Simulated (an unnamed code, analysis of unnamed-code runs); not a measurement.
## monolayer IrCl3 with a Li adatom (hollow): binding, spin and levels

What does the Li adatom (hollow) do on monolayer IrCl3: height, moment, energy and levels? Model: a cell of 32 host atoms with 1 Li put in.

Main program and level: unnamed code; plane-wave PAW DFT, PBE; supercells relaxed in a periodic cell with vacuum, the primitive cell and the final single points with the Coulomb interaction cut along the normal.

### 1. The starting structure

The cell holds 33 atoms: 8 Ir, 24 Cl and 1 Li. Its edges and angles: a = 12.273 Å, b = 12.272 Å, c = 37.000 Å, α = 90.0°, β = 90.0°, γ = 120.0°. It derives from IrCl3 (IrCl3 monolayer (from C2/m)), repeated 2×2×1. Vacuum lies along c. Nearest the centre at fractional (0.481, 0.500, 0.577): Li33 at 0.00 Å, Cl24 at 2.56 Å, Cl7 at 2.59 Å, Cl30 at 2.59 Å, Ir1 at 3.55 Å, Ir26 at 3.55 Å, Cl27 at 4.16 Å, Cl22 at 4.38 Å.

As a file:

```xyz
33
Lattice="12.2732 -0.0010 0.0000 -6.1347 10.6288 0.0000 0.0000 0.0000 37.0000" Properties=species:S:1:pos:R:3
Ir    3.9783    3.5416   18.5000
Ir    0.9098    1.7705   18.5000
Cl    0.0149   -0.0007   17.2068
Cl    2.8911    1.8815   17.2067
Cl   -0.1769    3.4310   17.2068
Cl   -1.0715    1.8817   19.7932
Cl    1.9971    3.4306   19.7933
Cl   -1.2634    5.3134   19.7932
Ir    0.9110    8.8560   18.5000
Ir   -2.1575    7.0849   18.5000
Cl   -3.0524    5.3137   17.2068
Cl   -0.1762    7.1960   17.2067
Cl   -3.2442    8.7454   17.2068
Cl   -4.1389    7.1961   19.7932
Cl   -1.0703    8.7450   19.7933
Cl   -4.3307   10.6278   19.7932
Ir   10.1149    3.5411   18.5000
Ir    7.0464    1.7700   18.5000
Cl    6.1515   -0.0012   17.2068
Cl    9.0277    1.8810   17.2067
Cl    5.9597    3.4305   17.2068
Cl    5.0651    1.8812   19.7932
Cl    8.1336    3.4301   19.7933
Cl    4.8732    5.3128   19.7932
Ir    7.0476    8.8555   18.5000
Ir    3.9791    7.0844   18.5000
Cl    3.0842    5.3132   17.2068
Cl    5.9604    7.1954   17.2067
Cl    2.8923    8.7449   17.2068
Cl    1.9977    7.1956   19.7932
Cl    5.0663    8.7445   19.7933
Cl    1.8059   10.6272   19.7932
Li    2.8427    5.3123   21.3561
```

The cell's shortest repeat is 12.3 Å.

### 2. The perfect sheet

One layer is cut from the bulk crystal and relaxed, atoms and in-plane cell, with the Coulomb interaction cut along the normal so that the layer doesn't feel its images.

Contents of cell/input.yaml:

```yaml
crystal:
  lattice:
    - [6.082058, 0.0, 0.0]
    - [-3.039655, 5.266423, 0.0]
    - [0.0, 0.0, 26.599004]
  atoms:
    - { symbol: Ir, position: [0.9813894, 0.6664787, 0.5] }
    - { symbol: Ir, position: [0.3148691, 0.3332185, 0.5] }
    - { symbol: Cl, position: [0.0, 0.0, 0.4512725] }
    - { symbol: Cl, position: [0.6481292, 0.3519229, 0.4511447] }
    - { symbol: Cl, position: [0.2962584, 0.6481292, 0.4512725] }
    - { symbol: Cl, position: [0.0, 0.351568, 0.5487275] }
    - { symbol: Cl, position: [0.6481292, 0.6477743, 0.5488553] }
    - { symbol: Cl, position: [0.2962584, 0.9996972, 0.5487275] }
  periodic: [true, true, false]
basis:
  ecutwfc: 420
  xc_grid: 2
hamiltonian:
  xc: pbe
kpoints:
  mp_grid: { grid: [6, 6, 1] }
scf:
  occupations: { method: fermi_dirac, width: 0.02 }
  max_iter: 100
relax:
  f_tol: 0.005
  max_steps: 60
  cell: {}
output:
  forces: true
checkpoint:
  write: "../cell.run"
  compress: false
  write_wavefunctions: false
  write_every: 100000
```

The run is started by

```bash
dft run input.yaml --threads 4 --pin off --max-ram 15073MiB --backend cpu --events-out ev --progress --plain --runs-dir out
```

Numbers of over 12 decimals in the logs are rounded to 6 here.

What it wrote:

```text
[... repeated set-up lines and file paths are left out, and long positions are rounded to six places ...]
Warning: crystal.periodic: the lattice vector that does not repeat stood 0.000° off the slab's normal, 26.599 Å along it as the deck builds it. [...]
crystal.periodic: the lattice vector that does not repeat stood 0.000° off the slab's normal, 26.599 Å along it as the deck builds it. [...]
Engine: dft, aarch64-unknown-linux-gnu
Pseudopotentials: kind: paw
Pseudopotential: Ir, paw, valence charge 17, recommended cutoff 420 eV (normal), Ir.paw
Pseudopotential: Cl, paw, valence charge 7, recommended cutoff 420 eV (normal), Cl.paw
Functional definition: PBE
  parameter kappa = 0.804
  parameter beta = 0.066725
  exchange = pbe_x(kappa = kappa, mu = beta*pi^2/3)
  correlation = pbe_c(beta = beta)
Crystal: 8 atoms, lattice volume = 928.826 Å³
Basis set: ecut = 420 eV, 18175 PW (Γ), exchange–correlation on 90×90×400 points (8 copies of the dense FFT grid, shifted against one another)
Bands: 46, of which v1, the nominal top of the filled ones, is band 38 counted from 1 (37 counted from 0)
Symmetry: 4 space group operations
Space group: C2/m (ITA 12), of the structure as read, at distance tolerance 9.8e-5 Å
k-points: 13 of 36
Non-local potential: Ir, projectors of the file, l = 0: 3, l = 1: 2, l = 2: 2, l = 3: 1
Non-local potential: Cl, projectors of the file, l = 0: 2, l = 1: 2, l = 2: 2
PAW form: soft (Blöchl's): semilocal exchange-correlation on the pseudo side does not see the compensation charge
PAW one-centre angular grid: Ir, 590 points (default); XC on 64 Gauss nodes
PAW one-centre angular grid: Cl, 110 points (default); XC on 64 Gauss nodes
Initial density: superposition of atomic densities (neutral atoms: chi_scale 0, normalization atom), corrected by the library's trained network
Initial wavefunctions: pseudopotential atomic-orbital guess
Functional: x = pbe(κ = 0.804, μ = 0.219515), c = pbe(β = 0.066725)
SCF iter   1: F=—  HF=-30351.590836 eV  |F-HF|=—  |Δ(HF+E_count)|=         —  Δρ=7.33e-4  dr2=5.24e-3  ethr=1.77e-3  ⟨swp⟩=17.5  Hψ=4003  notcnv=0
preconditioner: auto → Resta (q_TF=auto, 1.798 Å⁻¹)  ε∞=1.9  [insulator: Δε(μ)=2.058 eV  Ē_g=9.848 eV  σ=0.020 eV  W_gap=1.00  n_scr=94 (ndim 8)  ℏωp=9.4 eV  f_vac=0.785  D(μ)=0.00/eV (n_scr^D=0)  ε∞_Penn≈1.9  vacuum switching on, ρ_ref=7.0e-3 e/Å³]
SCF iter   2: F=—  HF=-30351.594754 eV  |F-HF|=—  |Δ(HF+E_count)|=   3.92e-3  Δρ=4.24e-4  dr2=1.41e-3  ethr=6.90e-6  ⟨swp⟩=3.4  Hψ=1530  notcnv=0  defer=52
SCF iter   3: F=—  HF=-30351.596551 eV  |F-HF|=—  |Δ(HF+E_count)|=   1.80e-3  Δρ=2.25e-4  dr2=6.31e-4  ethr=1.86e-6  ⟨swp⟩=3.0  Hψ=1352  notcnv=0  defer=52
[...]
relax step   5: F+E_penalty+E_count = -30351.60861089 eV  Δ(F+E_penalty+E_count) = -3.339e-4 eV  max|allowed force component| = 4.878e-3 eV/Å  Δτ_max = 0.0000 Å  P = +0.002 N/m  Ω = 945.646 Å³  fix = [c, alpha, beta]  reactions: c +0.000 N/m; alpha +0.000, beta -0.000 N/m/rad  stress off target by 3.61e-3 N/m on what of the cell is left free  SCF on the basis re-selected at this cell (its energy is not comparable with the rows above)  (6 SCF iters)
basis re-selected at this cell: Δ(F+E_penalty+E_count) = -3.339e-4 eV, ΔP = -0.001 N/m vs the last step (what re-selecting the basis moved, of the pressure what is left beyond the Pulay correction that the steps carried, after the strain that the cell walked [...]
SCF converged after 6 iterations
Free energy (F): -30351.608611 eV
Harris-Foulkes:  -30351.608611 eV  (|F-HF|=1.32e-8)
Internal energy: -30351.608611 eV  (E = F + TS)
E sigma→0 (E₀):  -30351.608611 eV
Fermi energy:    -5.162758 eV
--- Per-component energies (eV) ---
  E_band       = -1752.461953
  E_kinetic    = 2211.315899
  E_local      = -102382.209387  (includes V_loc(G=0)·N_el)
  E_nonlocal   = 318.027686
  E_hartree    = 49935.909116
  E_xc         = -1173.793729
  E_vxc        = -1325.822901  (∫ρ·V_xc dr)
  E_paw        = -22402.939364  (= ΣΔE_a)
  E_vpaw       = -445.592755  (= ΣTr[D̂ρ^β])
  E_aug_tail   = 0.000680  (compensation charges beyond the density's cutoff)
  E_ewald      = 43142.080489
  E_smearing   = -0.000000  (= −TS)
  E_closure    = -0.000000  (closes the sum)
  Σ components = -30351.608611   (vs F -30351.608611, Δ=0.00e0)
--- Forces (eV/Å), atoms counted from 1 ---
  atom   1  Ir     0.00036612     0.00021132    -0.00000000
  atom   2  Ir    -0.00036612    -0.00021132     0.00000000
  atom   3  Cl     0.00062099     0.00004553     0.00448154
  atom   4  Cl    -0.00015121     0.00026199     0.00487836
  atom   5  Cl    -0.00035006    -0.00051493     0.00448154
  atom   6  Cl     0.00035006     0.00051493    -0.00448154
  atom   7  Cl     0.00015121    -0.00026199    -0.00487836
  atom   8  Cl    -0.00062099    -0.00004553    -0.00448154
  max |Σ_I F_I| component: 1.73e-18 eV/Å
--- 2D stress c σ (N/m, compression-positive) ---
        0.001455      -0.001245      -0.000000
       -0.001245       0.002894       0.000000
       -0.000000       0.000000       0.000000
  P = ½ c Tr σ = 0.0022 N/m
--- Relaxed structure (4 steps of the walk, 4 accepted, 1 SCFs on fresh bases) ---
  F+E_penalty+E_count = -30351.60861089 eV   max|allowed force component| = 4.878e-3 eV/Å   (the final SCF, on the basis selected at the relaxed cell)
  cell:  # Å, volume = 945.6464 Å³
    - [6.136584, -0.000514042, 0]
    - [-3.067351, 5.314408, 0]
    - [0, 0, 28.998009]
  atoms:
    - { symbol: Ir, position: [0.981451, 0.666510, 0.458635] }
    - { symbol: Ir, position: [0.314807, 0.333188, 0.458635] }
    - { symbol: Cl, position: [0.002369, -0.000133, 0.414039] }
    - { symbol: Cl, position: [0.648129, 0.354109, 0.414034] }
    - { symbol: Cl, position: [0.293889, 0.645628, 0.414039] }
    - { symbol: Cl, position: [0.002369, 0.354070, 0.503231] }
    - { symbol: Cl, position: [0.6481292125, 0.645589, 0.503236] }
    - { symbol: Cl, position: [0.293889, 0.999830, 0.503231] }
```

Run time: 41 s. Hardware: 4 threads of Arm Neoverse V2, shared host; peak memory 1.6 GiB.

The in-plane vectors went from 6.082 and 6.081 Å, as in the bulk, to 6.137 and 6.136 Å; the layer is 2.59 Å thick between its outer atoms.

### 3. Does the sheet stay flat and symmetric?

The defect-free supercell is relaxed from atoms displaced by 0.08 Å at random. A buckling or a charge-density wave of the sheet itself would otherwise be counted to the defect.

Contents of pristine.relax/input.yaml:

```yaml
crystal:
  lattice:
    - [12.2731678932, -0.0010280842, 0.0]
    - [-6.1347015236, 10.6288162747, 0.0]
    - [0.0, 0.0, 15.0]
  atoms:
    - { symbol: Ir, position: [0.4907255917, 0.3332547927, 0.5] }
    - { symbol: Ir, position: [0.1574036208, 0.1665938073, 0.5] }
    - { symbol: Cl, position: [0.0011845025, -6.63084e-05, 0.4137860344] }
    - { symbol: Cl, position: [0.3240646062, 0.1770543105, 0.4137768873] }
[... 22 atom lines left out ...]
    - { symbol: Cl, position: [0.5011845025, 0.4999336916, 0.4137860344] }
    - { symbol: Cl, position: [0.8240646062, 0.6770543105, 0.4137768873] }
    - { symbol: Cl, position: [0.64694471, 0.8228137953, 0.4137860344] }
    - { symbol: Cl, position: [0.5011845025, 0.6770348047, 0.5862139656] }
    - { symbol: Cl, position: [0.8240646063, 0.8227942895, 0.5862231127] }
    - { symbol: Cl, position: [0.64694471, 0.9999149084, 0.5862139656] }
basis:
  ecutwfc: 420
  xc_grid: 2
hamiltonian:
  xc: pbe
kpoints:
  mp_grid: { grid: [1, 1, 1] }
scf:
  occupations: { method: fermi_dirac, width: 0.01 }
  max_iter: 100
output:
  forces: true
relax:
  f_tol: 0.015
  max_steps: 100
  random_displacement: { amplitude: 0.08, seed: 588 }
```

What it wrote:

```text
[...]
Crystal: 32 atoms, lattice volume = 1956.644 Å³
Basis set: ecut = 420 eV, 38349 PW (Γ), exchange–correlation on 180×180×216 points (8 copies of the dense FFT grid, shifted against one another)
Bands: 184, of which v1, the nominal top of the filled ones, is band 152 counted from 1 (151 counted from 0)
Symmetry: 1 space group operations
k-points: 1
[...]
SCF iter   1: F=—  HF=-121405.291319 eV  |F-HF|=—  |Δ(HF+E_count)|=         —  Δρ=1.32e-3  dr2=3.15e-2  ethr=1.77e-3  ⟨swp⟩=7.0  Hψ=758  notcnv=0  defer=1
[...]
SCF iter   7: F=-121405.336024 eV  HF=-121405.336024 eV  |F-HF|=1.24e-8  |Δ(HF+E_count)|=   2.15e-6  Δρ=1.01e-5  dr2=3.74e-6  ethr=1.85e-9  ⟨swp⟩=3.0  Hψ=668  notcnv=0
SCF 1 converged in 7 iterations: F = -121405.336024 eV  dr2 = 3.74e-6
[...]
- { symbol: Cl, position: [0.002011, 0.000831, 0.413310] }
    - { symbol: Cl, position: [0.324975, 0.177900, 0.413230] }
    - { symbol: Cl, position: [0.147840, 0.323768, 0.413297] }
    - { symbol: Cl, position: [0.001991, 0.177770, 0.585611] }
    - { symbol: Cl, position: [0.325024, 0.323928, 0.585491] }
    - { symbol: Cl, position: [0.147860, 0.500739, 0.585626] }
    - { symbol: Ir, position: [0.491562, 0.834062, 0.499467] }
    - { symbol: Ir, position: [0.158235, 0.667406, 0.499469] }
    - { symbol: Cl, position: [0.001835, 0.500732, 0.413371] }
    - { symbol: Cl, position: [0.324897, 0.677722, 0.413320] }
[...]
- { symbol: Ir, position: [0.991542, 0.334062, 0.499497] }
    - { symbol: Ir, position: [0.658223, 0.167398, 0.499510] }
[...]
- { symbol: Ir, position: [0.991668, 0.834171, 0.499459] }
    - { symbol: Ir, position: [0.658346, 0.667503, 0.499411] }
[...]
- { symbol: Cl, position: [0.647967, 0.823857, 0.413321] }
    - { symbol: Cl, position: [0.501982, 0.677743, 0.585556] }
    - { symbol: Cl, position: [0.824981, 0.823817, 0.585582] }
    - { symbol: Cl, position: [0.647799, 1.000700, 0.585668] }
[key lines of the parts left out:]
SCF converged after 6 iterations
Free energy (F): -121406.433478 eV
Fermi energy:    -0.665490 eV
```

The job ended after 30 s (4 threads; peak memory 1.6 GiB).

At the zone centre alone the symmetric supercell lies within 1 meV an atom of the primitive cell's dense mesh.

It returns to the energy of the symmetric cell, so the symmetric sheet is kept as the host.

### 4. Band edges against the vacuum level

With the interaction cut along the normal, the potential far from the sheet is the zero of energy, so band edges and defect states of different cells share one scale, as long as a cell has no dipole along the normal.

Contents of host/input.yaml:

```yaml
crystal:
  lattice:
    - [6.1365839466, -0.0005140421, 0.0]
    - [-3.0673507618, 5.3144081373, 0.0]
    - [0.0, 0.0, 37.0]
  atoms:
    - { symbol: Ir, position: [0.9814511833, 0.6665095854, 0.5] }
    - { symbol: Ir, position: [0.3148072417, 0.3331876146, 0.5] }
    - { symbol: Cl, position: [0.002369005, -0.0001326169, 0.4650483923] }
    - { symbol: Cl, position: [0.6481292125, 0.354108621, 0.465044684] }
    - { symbol: Cl, position: [0.29388942, 0.6456275906, 0.4650483923] }
    - { symbol: Cl, position: [0.002369005, 0.3540696094, 0.5349516077] }
    - { symbol: Cl, position: [0.6481292125, 0.645588579, 0.534955316] }
    - { symbol: Cl, position: [0.29388942, 0.9998298169, 0.5349516077] }
  periodic: [true, true, false]
basis:
  ecutwfc: 420
  xc_grid: 2
hamiltonian:
  xc: pbe
kpoints:
  mp_grid: { grid: [2, 2, 1] }
  band_path: { path: [VBM, CBM], npoints: 1 }
scf:
  occupations: { method: fixed }
  max_iter: 100
output:
  forces: true
  eigenvalues: true
  write_potential: true
  volumetric_format: npy
```

What it wrote:

```text
[...]
Crystal: 8 atoms, lattice volume = 1206.597 Å³
Basis set: ecut = 420 eV, 23529 PW (Γ), exchange–correlation on 90×90×500 points (8 copies of the dense FFT grid, shifted against one another)
Bands: 46, of which v1, the nominal top of the filled ones, is band 38 counted from 1 (37 counted from 0)
Symmetry: 4 space group operations
[...]
k-points: 3 of 4
[...]
SCF iter   1: F=—  HF=-30351.598714 eV  |F-HF|=—  |Δ(HF+E_count)|=         —  Δρ=6.65e-4  dr2=4.87e-3  ethr=1.77e-3  ⟨swp⟩=7.7  Hψ=685  notcnv=0  defer=14
[...]
SCF iter   8: F=-30351.608309 eV  HF=-30351.608309 eV  |F-HF|=8.71e-9  |Δ(HF+E_count)|=   1.30e-7  Δρ=3.14e-7  dr2=1.27e-9  ethr=1.50e-11  ⟨swp⟩=13.7  Hψ=1043  notcnv=0
SCF 1 converged in 8 iterations: F = -30351.608309 eV  dr2 = 1.27e-9
[...]
NSCF: frozen V_eff on 13 k-points
[...]
SCF converged after 8 iterations
an eigenvalue changed by more than its tolerance at an iteration that met the thresholds in force, so the SCF went on 1 time: the last check found none over its tolerance
Free energy (F): -30351.608309 eV
[...]
Internal energy: -30351.608309 eV  (E = F + TS)
E sigma→0 (E₀):  -30351.608309 eV
Fermi energy:    -6.142235 eV
[...]
--- Forces (eV/Å), atoms counted from 1 ---
  atom   1  Ir     0.00037113     0.00021421     0.00000000
  atom   2  Ir    -0.00037113    -0.00021421     0.00000000
  atom   3  Cl    -0.00464142     0.00004820     0.00452796
  atom   4  Cl     0.00247410    -0.00428656     0.00493296
  atom   5  Cl     0.00228002     0.00404309     0.00452796
  atom   6  Cl    -0.00228002    -0.00404309    -0.00452796
  atom   7  Cl    -0.00247410     0.00428656    -0.00493296
  atom   8  Cl     0.00464142    -0.00004820    -0.00452796
  max |Σ_I F_I| component: 0.00e0 eV/Å
--- Band table (eV) ---
[...]
[... further k-points left out ...]
  ° read free of the cell's end (the report's vacuum.weakly_bound_levels)
```

Elapsed: 23 s, on 4 threads; peak memory 1.5 GiB; 90 s of CPU time.

The band edges were searched for over the zone, on the density of this mesh. The valence top lies 6.14 eV and the conduction bottom 4.17 eV below the vacuum level: a gap of 1.98 eV.

(Continued in part 2 of 3.)

[Logs are printed without paths, hosts, clocks, repeated set-up lines and the standing remarks that a program may print on its own settings, such as how far it seeks lower states.]

[Hosts, paths, dates, database ids (printed as entryN), source tags and the programs' standing remarks are cut or masked in the printed files.]

[Maps of the electrostatic potential energy from the unnamed code leave out the sawtooth potential of an applied field or a dipole correction, so their vacuum need not be flat.]
